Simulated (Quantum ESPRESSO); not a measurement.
# VS2 with spin–orbit coupling along several axes, part 2 of 2

Aim: the energy of VS2 with its moments along several crystal axes.

Quantum ESPRESSO 7.5; PBE; plane waves with PseudoDojo 0.4.1 SR PBE standard potentials, then spin–orbit coupling on the fully relativistic files of the same set.

So far: One pass along [100] on 5×5×2; One pass along [001] on 8×8×4; One pass along [100] on 8×8×4; One pass along [001] on 12×12×6; One pass along [100] on 12×12×6; The smearing term.

### 10. Spin–orbit coupling, moments along [001]

Level of this step: PBE; plane waves with PseudoDojo 0.4 FR PBE standard potentials, spin-orbit coupling (Quantum ESPRESSO).

Fully relativistic PseudoDojo files and two-component spinors; the moments start along the axis and are free to turn.

Input file pw.in:

```
&CONTROL
  calculation = 'scf'
  prefix = 'pwscf'
  outdir = './tmp'
  pseudo_dir = './pseudo_fr'
  disk_io = 'nowf'
/
&SYSTEM
  ibrav = 0
  nat = 3
  ntyp = 2
  ecutwfc = 71
  nbnd = 40
  occupations = 'smearing'
  smearing = 'fd'
  degauss = 0.00367493
  noncolin = .true.
  lspinorb = .true.
  starting_magnetization(1) = 0.1538
  angle1(1) = 0
  angle2(1) = 0
  starting_magnetization(2) = 0
/
&ELECTRONS
  conv_thr = 6d-11
  electron_maxstep = 150
  mixing_beta = 0.3
/
ATOMIC_SPECIES
V      50.9415 V.upf
S      32.0600 S.upf
CELL_PARAMETERS angstrom
   3.2696652275    0.0000000000    0.0000000000
  -1.6348326138    2.8316131489    0.0000000000
   0.0000000000    0.0000000000    5.9330717700
ATOMIC_POSITIONS crystal
V       0.0000000000    0.0000000000    0.0000000000
S       0.6666666700    0.3333333300    0.7606233300
S       0.3333333300    0.6666666700    0.2393766700
K_POINTS automatic
8 8 4 0 0 0
HUBBARD {ortho-atomic}
U V-3d 0.0001
```

Started as:

```sh
$ OMP_NUM_THREADS=1 mpirun -n 4 pw.x -nk 4 -in pw.in > pw.out
```

Numbers of over 12 decimals in the logs are rounded to 6 here.

Log:

```text
[banner, memory and clock lines left out]
Program PWSCF v.7.5 starts

     Fixed quantization axis for GGA:     0.000000    0.000000    1.000000
     Message from routine setup:
     using ibrav=0 with symmetry is DISCOURAGED, use correct ibrav instead

     bravais-lattice index     =            0
     lattice parameter (alat)  =       6.1788  a.u.
     unit-cell volume          =     370.6922 (a.u.)^3
     number of atoms/cell      =            3
     number of atomic types    =            2
     number of electrons       =        25.00
     number of Kohn-Sham states=           40
     kinetic-energy cutoff     =      71.0000  Ry
     charge density cutoff     =     284.0000  Ry
     scf convergence threshold =      6.0E-11
     mixing beta               =       0.3000
     number of iterations used =            8  plain     mixing
     Exchange-correlation= PBE
                           (   1   4   3   4   0   0   0)
     Noncollinear calculation with spin-orbit

     Hubbard projectors: ortho-atomic
     Hubbard parameters of DFT+U (Dudarev formulation) in eV:
     U(V-3d) =  0.0001

     Internal variables: lda_plus_u =T, lda_plus_u_kind = 0

     Internal variables: orbital_resolved =F, hub_pot_fix =F, apply_U = F

     [... lines left out ...]
     PseudoPot. # 1 for V  read from file:
     V.upf
     Pseudo is Norm-conserving + core correction, Zval = 13.0

     PseudoPot. # 2 for S  read from file:
     S.upf
     Pseudo is Norm-conserving + core correction, Zval =  6.0

     atomic species   valence    mass     pseudopotential
     V                13.00    50.94150     V ( 1.00)
     S                 6.00    32.06000     S ( 1.00)

     12 Sym. Ops., with inversion, found

   Cartesian axes

     site n.     atom                  positions (alat units)
         1        V      tau(   1) = (   0.0000000   0.0000000   0.0000000  )
         2        S      tau(   2) = (   0.5000000   0.2886751   1.3802125  )
         3        S      tau(   3) = (  -0.0000000   0.5773503   0.4343683  )

     number of k points=    35  Fermi-Dirac smearing, width (Ry)=  0.0037

     Dense  grid:    29977 G-vectors     FFT dimensions: (  36,  36,  64)

     Generating pointlists ...
     new r_m :   0.2980 (alat units)  1.8415 (a.u.) for type    1
     new r_m :   0.2980 (alat units)  1.8415 (a.u.) for type    2

     Initial potential from superposition of free atoms

     starting charge      24.9989, renormalised to      25.0000

     STARTING HUBBARD OCCUPATIONS:

     ================= HUBBARD OCCUPATIONS ================
     ------------------------ ATOM    1 ------------------------
     Tr[ns(  1)] (up, down, total) =   3.00000  0.00000  3.00000
     [... lines left out ...]
     Atomic magnetic moment mx, my, mz =     0.000000    0.000000    3.000000

     Number of occupied Hubbard levels =    3.0000

     atom number    1 relative position :    0.0000   0.0000   0.0000
     charge :    10.808544  (integrated on a sphere of radius 0.298)
     magnetization :          0.000000    0.000000    1.619805
     magnetization/charge:    0.000000    0.000000    0.149863
     polar coord.: r, theta, phi [deg] :     1.619805    0.000000  360.000000

     atom number    2 relative position :    0.5000   0.2887   1.3802
     charge :     3.901984  (integrated on a sphere of radius 0.298)
     magnetization :          0.000000    0.000000    0.033299
     magnetization/charge:    0.000000    0.000000    0.008534
     polar coord.: r, theta, phi [deg] :     0.033299    0.000000  360.000000

     atom number    3 relative position :   -0.0000   0.5774   0.4344
     charge :     3.901984  (integrated on a sphere of radius 0.298)
     magnetization :          0.000000    0.000000    0.033299
     magnetization/charge:    0.000000    0.000000    0.008534
     polar coord.: r, theta, phi [deg] :     0.033299    0.000000  360.000000

     Atomic wfc used for Hubbard projectors are orthogonalized

     Starting wfcs are   36 randomized atomic wfcs +    4 random wfcs

     Self-consistent Calculation

     iteration #  1     ecut=    71.00 Ry     beta= 0.30
     Davidson diagonalization with overlap
     ethr =  1.00E-02,  avg # of iterations =  5.5

     ================= HUBBARD OCCUPATIONS ================
     ------------------------ ATOM    1 ------------------------
     Tr[ns(  1)] (up, down, total) =   2.34064  1.13327  3.47391
     [... lines left out ...]
     Atomic magnetic moment mx, my, mz =     0.000000   -0.000000    1.207362

     Number of occupied Hubbard levels =    3.4739

     Threshold (ethr) on eigenvalues was too large:
     Diagonalizing with lowered threshold

     Davidson diagonalization with overlap
     ethr =  5.94E-04,  avg # of iterations =  2.2

     total energy              =    -191.90634064 Ry
     estimated scf accuracy    <       0.15957949 Ry

     total magnetization       =    -0.00     0.00     0.98 Bohr mag/cell
     absolute magnetization    =     1.37 Bohr mag/cell

     [... further iterations left out ...]

     iteration # 16     ecut=    71.00 Ry     beta= 0.30
     Davidson diagonalization with overlap
     c_bands:  2 eigenvalues not converged
     ethr =  1.81E-12,  avg # of iterations =  2.9

     atom number    1 relative position :    0.0000   0.0000   0.0000
     charge :    10.671767  (integrated on a sphere of radius 0.298)
     magnetization :          0.000000    0.000000    0.734803
     magnetization/charge:    0.000000    0.000000    0.068855
     polar coord.: r, theta, phi [deg] :     0.734803    0.000000  360.000000

     atom number    2 relative position :    0.5000   0.2887   1.3802
     charge :     3.984106  (integrated on a sphere of radius 0.298)
     magnetization :         -0.000000    0.000000   -0.049051
     magnetization/charge:   -0.000000    0.000000   -0.012312
     polar coord.: r, theta, phi [deg] :     0.049051  180.000000  360.000000

     atom number    3 relative position :   -0.0000   0.5774   0.4344
     charge :     3.984106  (integrated on a sphere of radius 0.298)
     magnetization :         -0.000000    0.000000   -0.049051
     magnetization/charge:   -0.000000    0.000000   -0.012312
     polar coord.: r, theta, phi [deg] :     0.049051  180.000000  360.000000

     End of self-consistent calculation

     ================= HUBBARD OCCUPATIONS ================
     ------------------------ ATOM    1 ------------------------
     Tr[ns(  1)] (up, down, total) =   2.34926  1.44578  3.79504
     [... lines left out ...]
     Atomic magnetic moment mx, my, mz =     0.000000   -0.000000    0.903480

     Number of occupied Hubbard levels =    3.7950
     [... lines left out ...]
     the Fermi energy is     8.3574 ev

!    total energy              =    -191.93439165 Ry
     estimated scf accuracy    <          5.8E-11 Ry
     smearing contrib. (-TS)   =      -0.00081808 Ry
     internal energy E=F+TS    =    -191.93357357 Ry

     The total energy is F=E-TS. E is the sum of the following terms:
     one-electron contribution =    -114.55832084 Ry
     hartree contribution      =      65.88271257 Ry
     xc contribution           =     -35.54003521 Ry
     ewald contribution        =    -107.71793826 Ry
     Hubbard energy            =       0.00000817 Ry

     total magnetization       =    -0.00    -0.00     0.77 Bohr mag/cell
     absolute magnetization    =     1.05 Bohr mag/cell

     convergence has been achieved in  16 iterations
```

Elapsed: 74 s, on 4 MPI ranks of Arm Neoverse V2, shared host; peak memory 0.7 GiB; 4.9 min of CPU time.

Spin moment in the atom's sphere by atom:

| atom | x (μB) | y (μB) | z (μB) | size |
| --- | --- | --- | --- | --- |
| V1 | 0.000 | 0.000 | 0.735 | 0.735 |
| S2 | 0.000 | 0.000 | -0.049 | 0.049 |
| S3 | 0.000 | 0.000 | -0.049 | 0.049 |

Read from the output:

```
smearing term TS       : 0.01113 eV
magnetization          : 0, 0, 0.767 μB
absolute magnetization : 1.051 μB
final state            : ferromagnetic
```

Orbital moments, from the spinor occupation matrices of the projected shells that the run saves (a U of 0.0001 eV is typed only to have them written):

| atom | spin moment along the axis, in the sphere (μB) | orbital moment along the axis, projected shell (μB) |
| --- | --- | --- |
| V1 | 0.735 | -0.010 |

### 11. Spin–orbit coupling, moments along [100]

pw.in, as its differences from that of step 10:

```diff
@@ -19,3 +19,3 @@
   starting_magnetization(1) = 0.1538
-  angle1(1) = 0
+  angle1(1) = 90
   angle2(1) = 0
```

Log:

```text
     [... lines left out ...]
Program PWSCF v.7.5 starts
     [... lines left out ...]
     number of atoms/cell      =            3
     [... lines left out ...]
     number of electrons       =        25.00
     number of Kohn-Sham states=           40
     kinetic-energy cutoff     =      71.0000  Ry
     charge density cutoff     =     284.0000  Ry
     scf convergence threshold =      6.0E-11
     [... lines left out ...]
     Noncollinear calculation with spin-orbit
     [... lines left out ...]
      4 Sym. Ops., with inversion, found
     [... lines left out ...]
     number of k points=    78  Fermi-Dirac smearing, width (Ry)=  0.0037
     [... lines left out ...]
     iteration # 16     ecut=    71.00 Ry     beta= 0.30
     [... lines left out ...]
     atom number    1 relative position :    0.0000   0.0000   0.0000
     [... lines left out ...]
     magnetization :          0.735104    0.000000   -0.000000
     [... lines left out ...]
     atom number    2 relative position :    0.5000   0.2887   1.3802
     [... lines left out ...]
     magnetization :         -0.049084   -0.000000    0.000000
     [... lines left out ...]
     atom number    3 relative position :   -0.0000   0.5774   0.4344
     [... lines left out ...]
     magnetization :         -0.049084   -0.000000    0.000000
     [... lines left out ...]
     Tr[ns(  1)] (up, down, total) =   1.89750  1.89750  3.79499
     [... lines left out ...]
     the Fermi energy is     8.3571 ev
!    total energy              =    -191.93439260 Ry
     estimated scf accuracy    <          5.3E-11 Ry
     smearing contrib. (-TS)   =      -0.00081904 Ry
     [... lines left out ...]
     total magnetization       =     0.77     0.00     0.00 Bohr mag/cell
     absolute magnetization    =     1.05 Bohr mag/cell
     convergence has been achieved in  16 iterations
```

Run time: 2.7 min. Hardware: 4 MPI ranks; peak memory 1 GiB; 11 min of CPU time.

Spin moment in the atom's sphere by atom:

| atom | x (μB) | y (μB) | z (μB) | size |
| --- | --- | --- | --- | --- |
| V1 | 0.735 | 0.000 | 0.000 | 0.735 |
| S2 | -0.049 | 0.000 | 0.000 | 0.049 |
| S3 | -0.049 | 0.000 | 0.000 | 0.049 |

This step gave:

| Item | Value |
| --- | --- |
| smearing term TS | 0.01114 eV |
| magnetization | 0.767, 0, 0 μB |
| absolute magnetization | 1.051 μB |
| final state | ferromagnetic |

Orbital moments, from the spinor occupation matrices of the projected shells that the run saves:

| atom | spin moment along the axis, in the sphere (μB) | orbital moment along the axis, projected shell (μB) |
| --- | --- | --- |
| V1 | 0.735 | -0.013 |

### 12. Side by side

A pass yields neither state nor moment: for the force theorem these columns are the collinear run's. Anisotropy, by row:

| way | mesh | axis | state | energy less the first axis' (meV a primitive cell) | largest spin moment (μB) | CPU time (s) |
| --- | --- | --- | --- | --- | --- | --- |
| force theorem | 5x5x2 | [001] | ferromagnetic | 0 | 0.7363 | 77.61 |
| force theorem | 5x5x2 | [100] | ferromagnetic | 0.01383 | 0.7363 | 132 |
| force theorem | 8x8x4 | [001] | ferromagnetic | 0 | 0.7363 | 206.8 |
| force theorem | 8x8x4 | [100] | ferromagnetic | -0.01561 | 0.7363 | 449.6 |
| force theorem | 12x12x6 | [001] | ferromagnetic | 0 | 0.7363 | 553.9 |
| force theorem | 12x12x6 | [100] | ferromagnetic | -0.01996 | 0.7363 | 1330 |
| self-consistent | 8x8x4 | [001] | ferromagnetic | 0 | 0.7348 | 294.7 |
| self-consistent | 8x8x4 | [100] | ferromagnetic | -0.01293 | 0.7351 | 643.1 |

### 13. Summary of results

| Property | Result |
| --- | --- |
| state | ferromagnetic |
| largest spin moment | 0.735 μB |
| easy axis of those tried, on this mesh | not resolved |
| energy along [100] less [001] (self-consistent) | -0.0129 meV a primitive cell, -0.038 MJ/m³ |
| orbital moment of V1 along its spin, axis [001] | -0.0103 μB |

What this shows: On 12×12×6, leaving out the smearing term would shift a difference by 0.0097 meV, against 0.020 meV for the largest. The orbital moment of the largest spin is almost quenched. Differences this small usually change with the mesh, so the easy axis is taken as not resolved. By the force theorem the difference for the second axis goes 0.014 meV on 5×5×2, -0.016 meV on 8×8×4 and -0.020 meV on 12×12×6, so it has not settled with the mesh. Self-consistent runs on 8×8×4 give -0.013 meV in 16 min of CPU time; the passes of the force theorem on 12×12×6 give -0.020 meV in 31 min. Shape anisotropy is not included. The moments were started parallel in the primitive cell; if the crystal orders otherwise, its anisotropy is another. No Hubbard term acts here. In such compounds local and semilocal functionals without one often delocalise the d electrons, and can shrink or lose moments and miss the size, sign and order of the couplings. The cutoff lies under the 84 Ry that these files are usually run at.

[Logs and program files are shortened in this print: banners, set-up blocks, solver, clock and traceback lines can be left out without a mark of their own.]

[Logs are printed without paths, hosts, clocks, repeated set-up lines and the standing remarks that a program may print on its own settings, such as how far it seeks lower states.]

[Hosts, paths, dates, database ids (printed as entryN), source tags and the programs' standing remarks are cut or masked in the printed files.]

[Where a cell is said to come from a database of computed structures, the database is the Materials Project.]
